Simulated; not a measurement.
# Preparing ZnS (F-43m) as a host crystal

Before any defect goes in: ZnS (F-43m) at rest, and how it screens a charge.

Main program and level: unnamed code; plane-wave PAW DFT, PBEsol; relaxation of the host's cell and atoms; PAW set soft_1, in the first sound run; inputs show where later runs differ.

### Step 1. Set-up

Symmetry: F-43m, No. 216, cubic system. Conventional cell: a = 5.387 Å, b = 5.387 Å, c = 5.387 Å, α = 90.00°, β = 90.00°, γ = 90.00°. Zn has 4 S at 2.33 Å nearest. Nearest to S lie 4 Zn at 2.33 Å. Farther neighbours and most contacts between anions are not listed.

### Step 2. Host cell relaxation

Cell and atoms are relaxed together, until forces and stress fall under their thresholds.

Contents of cell/input.yaml:

```yaml
crystal:
  lattice:
    - [0.0, 2.6936829, 2.6936829]
    - [2.6936829, 0.0, 2.6936829]
    - [2.6936829, 2.6936829, 0.0]
  atoms:
    - { symbol: Zn, position: [0.0, 0.0, 0.0] }
    - { symbol: S, position: [0.75, 0.75, 0.75] }
basis:
  ecutwfc: 420
  xc_grid: 2
hamiltonian:
  xc: pbesol
  pseudopotentials: { kind: paw, paw: { folder: soft_1 }, xc_functional: pbe }
kpoints:
  mp_grid: { grid: [9, 9, 9] }
scf:
  occupations: { method: fixed }
  max_iter: 100
relax:
  f_tol: 0.005
  max_steps: 60
  cell: {}
output:
  forces: true
  stress: true
checkpoint:
  write: "../cell.run"
  compress: false
  write_wavefunctions: false
  write_every: 100000
```

Run with:

```sh
$ dft run input.yaml --threads 32 --pin off --max-ram 84787MiB --backend cuda --events-out ev --progress --plain --runs-dir out --max-vram 78GiB
```

Numbers of over 12 decimals in the logs are rounded to 6 here.

The log of the run:

```text
[... repeated set-up lines and file paths are left out, and long positions are rounded to six places ...]
Engine: dft, aarch64-unknown-linux-gnu
Pseudopotentials: kind: paw
Pseudopotential: Zn, paw, valence charge 12, recommended cutoff 420 eV (normal), soft_1/Zn.paw
Pseudopotential: S, paw, valence charge 6, recommended cutoff 420 eV (normal), soft_1/S.paw
Functional definition: PBEsol
  exchange = pbesol_x
  correlation = pbesol_c
[...]
Crystal: 2 atoms, lattice volume = 39.090 Å³
Basis set: ecut = 420 eV, 749 PW (Γ), exchange–correlation on 54×54×54 points (8 copies of the dense FFT grid, shifted against one another)
Bands: 13, of which v1, the nominal top of the filled ones, is band 9 counted from 1 (8 counted from 0)
Symmetry: 24 space group operations
Space group: F-43m (ITA 216), of the structure as read, at distance tolerance 3.4e-5 Å
k-points: 35 of 729 (time reversal used)
Non-local potential: Zn, projectors of the file, l = 0: 2, l = 1: 2, l = 2: 3, l = 3: 1
Non-local potential: S, projectors of the file, l = 0: 2, l = 1: 2, l = 2: 1
PAW form: soft (Blöchl's): semilocal exchange-correlation on the pseudo side does not see the compensation charge
PAW frozen core: Zn, regenerated for the run's functional, and the local potential with it (the file was generated under x = pbe(κ = 0.804, μ = 0.219515), c = pbe(β = 0.066725))
PAW frozen core: S, regenerated for the run's functional, and the local potential with it (the file was generated under x = pbe(κ = 0.804, μ = 0.219515), c = pbe(β = 0.066725))
PAW one-centre angular grid: Zn, 590 points (default); XC on 64 Gauss nodes
PAW one-centre angular grid: S, 110 points (default); XC on 64 Gauss nodes
Initial density: superposition of atomic densities (chi_scale 0.1, normalization cell, long waves kept (reshape's long-wave potential 0.00 eV rms))
Initial wavefunctions: pseudopotential atomic-orbital guess
[...]
Functional: x = pbesol(κ = 0.804, μ = 0.123457), c = pbesol(β = 0.046)
SCF iter   1: F=—  HF=-4167.522806 eV  |Δ(HF+E_count)|=         —  Δρ=3.85e-2  dr2=3.30e-1  Hψ=2702
preconditioner: auto → none  [insulator: Δε(μ)=2.209 eV  Ē_g=12.501 eV  n_scr=14 (ndim 8)  ℏωp=25.2 eV  f_vac=0.000  ε∞_Penn≈5.1]
SCF iter   2: F=—  HF=-4167.451369 eV  |Δ(HF+E_count)|=   7.14e-2  Δρ=1.42e-2  dr2=4.33e-2  Hψ=1076
[...]
SCF iter   7: F=-4167.438084 eV  HF=-4167.438084 eV  |Δ(HF+E_count)|=   7.46e-8  Δρ=8.40e-6  dr2=2.17e-8  Hψ=2286
SCF 1 converged in 7 iterations: F = -4167.438084 eV  dr2 = 2.17e-8
  greatest PAW one-centre occupation: 0.983 electrons in one spin orbital (limit 2), on the Zn atom at site 0 (counted from 0), in its partial waves of l = 2
relax step   1: F+E_penalty+E_count = -4167.43808351 eV  Δ(F+E_penalty+E_count) = +0.000e0 eV  max|allowed force component| = 1.943e-16 eV/Å  Δτ_max = 0.0000 Å  P = -1.301 GPa  Ω = 39.090 Å³  (7 SCF iters, dr2 threshold 1.00e-7 eV, accepted)
[... the SCF cycles and remarks between the steps are left out from here to the last step ...]
relax step   2: F+E_penalty+E_count = -4167.44048446 eV  Δ(F+E_penalty+E_count) = -2.401e-3 eV  max|allowed force component| = 4.626e-17 eV/Å  Δτ_max = 0.0000 Å  P = -0.566 GPa  Ω = 38.708 Å³  energy of the carried Pulay correction = +1.665e-4 eV  (4 SCF iters, dr2 threshold 2.00e-7 eV, accepted)
relax step   3: F+E_penalty+E_count = -4167.44111201 eV  Δ(F+E_penalty+E_count) = -6.275e-4 eV  max|allowed force component| = 6.476e-17 eV/Å  Δτ_max = 0.0000 Å  P = +0.017 GPa  Ω = 38.419 Å³  energy of the carried Pulay correction = +2.936e-4 eV  (4 SCF iters, dr2 threshold 2.00e-7 eV, accepted)
[...]
iter 1 solved again at ethr=2.94e-7 eV; its pass at ethr=3.10e-3 eV (dr2=5.29e-5 eV) is discarded
SCF iter   1: F=—  HF=-4167.440792 eV  |Δ(HF+E_count)|=         —  Δρ=4.18e-5  dr2=2.30e-7  Hψ=4106
[...]
SCF iter   2: F=—  HF=-4167.440800 eV  |Δ(HF+E_count)|=   7.51e-6  Δρ=7.15e-5  dr2=8.60e-7  Hψ=919
SCF iter   3: F=—  HF=-4167.440800 eV  |Δ(HF+E_count)|=   3.57e-8  Δρ=2.17e-5  dr2=1.42e-7  Hψ=737
SCF iter   4: F=—  HF=-4167.440800 eV  |Δ(HF+E_count)|=   1.01e-7  Δρ=2.88e-6  dr2=3.07e-9  Hψ=735
SCF iter   5: F=—  HF=-4167.440800 eV  |Δ(HF+E_count)|=  5.57e-10  Δρ=6.52e-7  dr2=1.14e-10  Hψ=709
SCF iter   6: F=-4167.440800 eV  HF=-4167.440800 eV  |Δ(HF+E_count)|=  4.64e-11  Δρ=1.09e-7  dr2=2.88e-12  Hψ=3306
SCF 4 converged in 6 iterations: F = -4167.440800 eV  dr2 = 2.88e-12
relax step   4: F+E_penalty+E_count = -4167.44079980 eV  Δ(F+E_penalty+E_count) = +3.122e-4 eV  max|allowed force component| = 6.245e-17 eV/Å  Δτ_max = 0.0000 Å  P = +0.016 GPa  Ω = 38.419 Å³  stress off target by 1.59e-2 GPa  SCF on the basis re-selected at this cell (its energy is not comparable with the rows above)  (6 SCF iters)
basis re-selected at this cell: Δ(F+E_penalty+E_count) = +3.122e-4 eV, ΔP = -0.001 GPa vs the last step (what re-selecting the basis moved, of the pressure what is left beyond the Pulay correction that the steps carried, after the strain that the cell walked [...]
SCF converged after 6 iterations
Free energy (F): -4167.440800 eV
Harris-Foulkes:  -4167.440800 eV  (|F-HF|=0.00e0)
Internal energy: -4167.440800 eV  (E = F + TS)
E sigma→0 (E₀):  -4167.440800 eV
Fermi energy:    6.020297 eV
--- Per-component energies (eV) ---
  E_band       = 6.952512
  E_kinetic    = 253.875043
  E_local      = -2250.960381  (includes V_loc(G=0)·N_el)
  E_nonlocal   = 855.622610
  E_hartree    = 855.936396
  E_xc         = -166.053863
  E_vxc        = -134.316199  (∫ρ·V_xc dr)
  E_paw        = -2452.191608  (= ΣΔE_a)
  E_vpaw       = -429.141115  (= ΣTr[D̂ρ^β])
  E_aug_tail   = -0.000261  (compensation charges beyond the density's cutoff)
  E_ewald      = -1264.528041
  E_core_change = 0.859305  (= ΣΔE_core)
  E_smearing   = -0.000000  (= −TS)
  E_closure    = 0.000000  (closes the sum)
  Σ components = -4167.440800   (vs F -4167.440800, Δ=0.00e0)
--- Forces (eV/Å), atoms counted from 1 ---
  atom   1  Zn    -0.00000000     0.00000000     0.00000000
  atom   2  S      0.00000000    -0.00000000    -0.00000000
  max |Σ_I F_I| component: 1.85e-17 eV/Å
--- Stress (GPa, compression-positive) ---
        0.015925      -0.000000       0.000000
       -0.000000       0.015925       0.000000
       -0.000000       0.000000       0.015925
  P = ⅓ Tr σ = 0.0159 GPa (0.159 kbar)
--- Band table (eV; the first three rows and the last of 35) ---
  k-point 0: bands = ["-7.3328", "-0.4681", "-0.4681", "-0.4681", [... 5 left out ...] "8.1016", "12.2710", "12.2710", "12.2710"]
  k-point 1: bands = ["-7.2334", "-0.4710", "-0.4503", "-0.4503", [... 5 left out ...] "8.8238", "12.1819", "12.4857", "12.4857"]
  [... further k-points left out ...]
--- Relaxed structure (3 steps of the walk, 3 accepted, 1 SCFs on fresh bases) ---
  F+E_penalty+E_count = -4167.44079980 eV   max|allowed force component| = 6.245e-17 eV/Å   (the final SCF, on the basis selected at the relaxed cell)
  cell:  # Å, volume = 38.4192 Å³
    - [0, 2.678178, 2.678178]
    - [2.678178, 0, 2.678178]
    - [2.678178, 2.678178, 0]
  atoms:
    - { symbol: Zn, position: [0, 0, 0] }
    - { symbol: S, position: [0.750000, 0.750000, 0.750000] }
```

It took 1.6 s on 1 × NVIDIA GB200 with 32 threads of Arm Neoverse V2, shared host; peak memory 0.93 GiB.

Relaxation path:

| step | energy less that of the first step (eV) | largest force component (eV/Å) | pressure (GPa) | volume (Å³) |
| --- | --- | --- | --- | --- |
| 1 | 0.0000 | 0.0000 | -1.30 | 39.09 |
| 2 | -0.0024 | 0.0000 | -0.57 | 38.71 |
| 3 | -0.0030 | 0.0000 | 0.02 | 38.42 |
| 4* | -0.0027 | 0.0000 | 0.02 | 38.42 |

Relaxation steps marked * repeat the geometry before them on a plane-wave basis chosen anew for their cell, so energy and pressure can jump there.

Forces are held to the 24 operations that the run works with; a distortion that breaks them can't arise in this run.

| conventional cell, symmetrised | before | after | change |
| --- | --- | --- | --- |
| a (Å) | 5.387 | 5.356 | -0.6 % |
| b (Å) | 5.387 | 5.356 | -0.6 % |
| c (Å) | 5.387 | 5.356 | -0.6 % |
| volume (Å³/atom) | 19.55 | 19.21 | -1.7 % |

Final coordinates:

```xyz
2
Lattice="0.0000 2.6782 2.6782 2.6782 0.0000 2.6782 2.6782 2.6782 0.0000" Properties=species:S:1:pos:R:3 pbc="T T T"
Zn    0.0000    0.0000    0.0000
S     4.0173    4.0173    4.0173
```

Numbers from this step:

```yaml
pressure: 0.01592 GPa
```

The relaxation ends with a pressure of 0.02 GPa.

### Step 3. Dielectric tensors of the host

The response to a uniform electric field gives the electronic dielectric tensor.

This step: plane-wave PAW DFPT, PBEsol; dielectric tensors, Born charges and zone-centre modes of the host; PAW set soft_1.

Contents of eps/input.yaml:

```yaml
crystal:
  lattice:
    - [0.0, 2.67817774, 2.67817774]
    - [2.67817774, 0.0, 2.67817774]
    - [2.67817774, 2.67817774, 0.0]
  atoms:
    - { symbol: Zn, position: [0.0, 0.0, 0.0] }
    - { symbol: S, position: [0.75, 0.75, 0.75] }
basis:
  ecutwfc: 420
hamiltonian:
  xc: pbesol
  pseudopotentials: { kind: paw, paw: { folder: soft_1 }, xc_functional: pbe }
kpoints:
  mp_grid: { grid: [8, 8, 8] }
scf:
  occupations: { method: fixed }
  max_iter: 100
phonons:
  method: dfpt
  dielectric: true
  rigid_motions: translations
```

The log of the run:

```text
[...]
device memory: the entry about to start is reckoned to put 1.3 GiB on a device that reports 176.9 GiB free (of which the cap on the GPU budget leaves the run 78.0 GiB)
GPU FFT provider: cuFFT
GPU libraries: cuBLAS 13.8.1, cuFFT 12.4.0, cuSOLVER 12.3.2
GPU matrix products: emulated (plane waves: as basis.precision tells), large ones in fixed point in workspaces of 1.00 GiB
Crystal: 2 atoms, lattice volume = 38.419 Å³
Basis set: ecut = 420 eV, 749 PW (Γ), exchange–correlation on 54×54×54 points (8 copies of the dense FFT grid, shifted against one another)
Bands: 13, of which v1, the nominal top of the filled ones, is band 9 counted from 1 (8 counted from 0)
Symmetry: 24 space group operations
k-points: 95 of 512 (irreducible under 4 space group operations, time reversal used)
[...]
GPU buffer pool allocated for 19683 grid points (all kernels)
GPU transforms: local potential and band sums: pruned to the plane-wave sphere, on 25×25×25
[...]
SCF iter   1: F=—  HF=-4167.525205 eV  |Δ(HF+E_count)|=         —  Δρ=3.86e-2  dr2=3.29e-1  Hψ=7376
[...]
SCF iter   9: F=-4167.440565 eV  HF=-4167.440565 eV  |Δ(HF+E_count)|=  3.79e-10  Δρ=2.65e-7  dr2=1.64e-11  Hψ=10317
SCF 1 converged in 9 iterations: F = -4167.440565 eV  dr2 = 1.64e-11
[...]
the response reads at least the filled bands of the reference SCF and the lowest empty band at each k-point, and that SCF's band table does not vouch for those bands. The notice of the band table in this run's record says why
DFPT response loops at Γ: preconditioner auto → none (the input reference at scf.mixing.eps_inf says where Resta's filter doesn't serve); β = 0.50; Broyden in place of MSR1
── the response to a field inside a basis, on 8×8×8 k-points: an SCF that follows is theirs, and a resumed run solves both again ──
Bands: 10, of which v1, the nominal top of the filled ones, is band 9 counted from 1 (8 counted from 0)
k-points: 60 of 512 (irreducible under 6 space group operations, time reversal used)
[...]
Eigensolver: Dense (60 Hₖ)
SCF iter   1: F=—  HF=-4167.441341 eV  |Δ(HF+E_count)|=         —  Δρ=3.24e-4  dr2=1.36e-5
[...]
SCF iter   4: F=-4167.441337 eV  HF=-4167.441337 eV  |Δ(HF+E_count)|=   1.18e-5  Δρ=1.69e-5  dr2=5.25e-8
SCF 1 converged in 4 iterations: F = -4167.441337 eV  dr2 = 5.25e-8
[...]
WARN: field response: ε∞ stands inside a basis, on 8×8×8 points; [...]
SCF converged after 9 iterations
Free energy (F): -4167.440565 eV
[...]
Internal energy: -4167.440565 eV  (E = F + TS)
E sigma→0 (E₀):  -4167.440565 eV
Fermi energy:    6.020534 eV
[...]
--- Band table (eV; the first three rows and the last of 95) ---
[...]
[... further k-points left out ...]
--- Phonons (Γ-DFPT): 2 representative perturbations + reference, on 95 of 512 k-points (Σ response iterations 11) ---
  k mesh reduced under 4 symmetry operations, with k and −k counted as one. Each operation leaves every solved perturbation unchanged. A smaller set is not considered because the run solves the response to a homogeneous field
  ASR residual: 2.497e-4 → 0.000e0 eV/Å²; symmetrization residual: 6.342e-6 eV/Å²
  ASR residual per site (eV/Å²): 2.50e-4 1.02e-4
  Γ frequencies (cm⁻¹): 0.00 0.00 0.00 278.67 278.67 278.67
  ε∞ (high-frequency dielectric tensor):
        6.084735    -0.000000    -0.000000
       -0.000000     6.084735     0.000000
       -0.000000     0.000000     6.084735
  ε⁰ (static dielectric tensor: ions relaxed, cell fixed):
        8.977254    -0.000000     0.000000
       -0.000000     8.977254    -0.000000
        0.000000    -0.000000     8.977254
  ε⁰ − ε∞ (ionic part):
        2.892519     0.000000     0.000000
        0.000000     2.892519    -0.000000
        0.000000    -0.000000     2.892519
  softest optical mode at Γ: 278.67 cm⁻¹; the repairs (sum rule, projections) moved no ω² at Γ by more than (1.17 cm⁻¹)²
  Born effective charges Z* (e; rows j = field, columns β = displacement):
    site 0:
         1.94233    0.00000    0.00000
         0.00000    1.94233    0.00000
         0.00000    0.00000    1.94233
    site 1:
        -1.94233   -0.00000   -0.00000
        -0.00000   -1.94233   -0.00000
        -0.00000   -0.00000   -1.94233
  Z* charge neutrality: 2.795e-4 e pre-enforcement
  solved inside a basis spanned on kpoints, on 8×8×8 k-points, its susceptibility summed on 12×12×12: ε∞ is read to err by 1.6e-2, Z* by 1.3e-2 e (field_mesh: kpoints solves on kpoints); Z* is corrected for what the basis lacks
  optical modes at Γ without the LO–TO term, one row a degenerate level:
      ω (cm⁻¹)  modes    IR ((D/Å)²/amu)
        278.67      3            12.1383
  optical modes at Γ + LO–TO along q̂ = [1.0000, 0.0000, 0.0000]:
      ω (cm⁻¹)  modes    IR ((D/Å)²/amu)
        278.67      2             8.0922
        338.48      1             4.0461
  optical modes at Γ + LO–TO along q̂ = [0.0000, 1.0000, 0.0000]:
      ω (cm⁻¹)  modes    IR ((D/Å)²/amu)
        278.67      2             8.0922
        338.48      1             4.0461
  optical modes at Γ + LO–TO along q̂ = [0.0000, 0.0000, 1.0000]:
      ω (cm⁻¹)  modes    IR ((D/Å)²/amu)
        278.67      2             8.0922
        338.48      1             4.0461
```

It took 5.7 s on 1 × NVIDIA GB200 with 32 threads; peak memory 1.4 GiB.

Electronic dielectric tensor:

```
6.08 0.00 0.00
0.00 6.08 0.00
0.00 0.00 6.08
```

Static dielectric tensor:

```
8.98 0.00 0.00
0.00 8.98 0.00
0.00 0.00 8.98
```

The electronic dielectric tensor is isotropic, 6.08. The static dielectric tensor is isotropic, 8.98.

### Step 4. Host on a dense mesh

This step: plane-wave PAW DFT, PBEsol; single point of the defect-free host, a test of the k-point sampling; PAW set soft_1.

Contents of dense/input.yaml:

```yaml
crystal:
  lattice:
    - [0.0, 2.67817774, 2.67817774]
    - [2.67817774, 0.0, 2.67817774]
    - [2.67817774, 2.67817774, 0.0]
  atoms:
    - { symbol: Zn, position: [0.0, 0.0, 0.0] }
    - { symbol: S, position: [0.75, 0.75, 0.75] }
basis:
  ecutwfc: 420
  xc_grid: 2
hamiltonian:
  xc: pbesol
  pseudopotentials: { kind: paw, paw: { folder: soft_1 }, xc_functional: pbe }
kpoints:
  mp_grid: { grid: [9, 9, 9] }
scf:
  occupations: { method: fermi_dirac, width: 0.01 }
  max_iter: 100
  lower_state_search: "off"
checkpoint:
  write: "../dense.run"
  compress: false
  write_wavefunctions: false
  write_every: 100000
```

The log of the run:

```text
[...]
GPU FFT provider: cuFFT
GPU libraries: cuBLAS 13.8.1, cuFFT 12.4.0, cuSOLVER 12.3.2
[...]
Crystal: 2 atoms, lattice volume = 38.419 Å³
Basis set: ecut = 420 eV, 749 PW (Γ), exchange–correlation on 54×54×54 points (8 copies of the dense FFT grid, shifted against one another)
Bands: 13, of which v1, the nominal top of the filled ones, is band 9 counted from 1 (8 counted from 0)
Symmetry: 24 space group operations
[...]
k-points: 35 of 729 (time reversal used)
[...]
GPU buffer pool allocated for 19683 grid points (all kernels)
[...]
SCF iter   1: F=—  HF=-4167.525281 eV  |Δ(HF+E_count)|=         —  Δρ=3.86e-2  dr2=3.28e-1  Hψ=3361
[...]
SCF iter   7: F=-4167.440800 eV  HF=-4167.440800 eV  |Δ(HF+E_count)|=   6.10e-8  Δρ=7.59e-6  dr2=1.68e-8  Hψ=1587
SCF 1 converged in 7 iterations: F = -4167.440800 eV  dr2 = 1.68e-8
[...]
SCF converged after 7 iterations
Free energy (F): -4167.440800 eV
[...]
Internal energy: -4167.440800 eV  (E = F + TS)
E sigma→0 (E₀):  -4167.440800 eV
Fermi energy:    7.066343 eV
[...]
```

Elapsed: 1 s, on 1 × NVIDIA GB200 with 32 threads; peak memory 1 GiB.

(Part 1 of 2 ends here.)

[Logs are printed without paths, hosts, clocks, repeated set-up lines and the standing remarks that a program may print on its own settings, such as how far it seeks lower states.]

[Hosts, paths, dates, database ids (printed as entryN), source tags and the programs' standing remarks are cut or masked in the printed files.]

[Runs of the host that timed out are not shown.]

[For some hosts the program warned that the k-mesh of the response run may be too coarse for force constants and the static dielectric constant; such warnings are not always shown.]
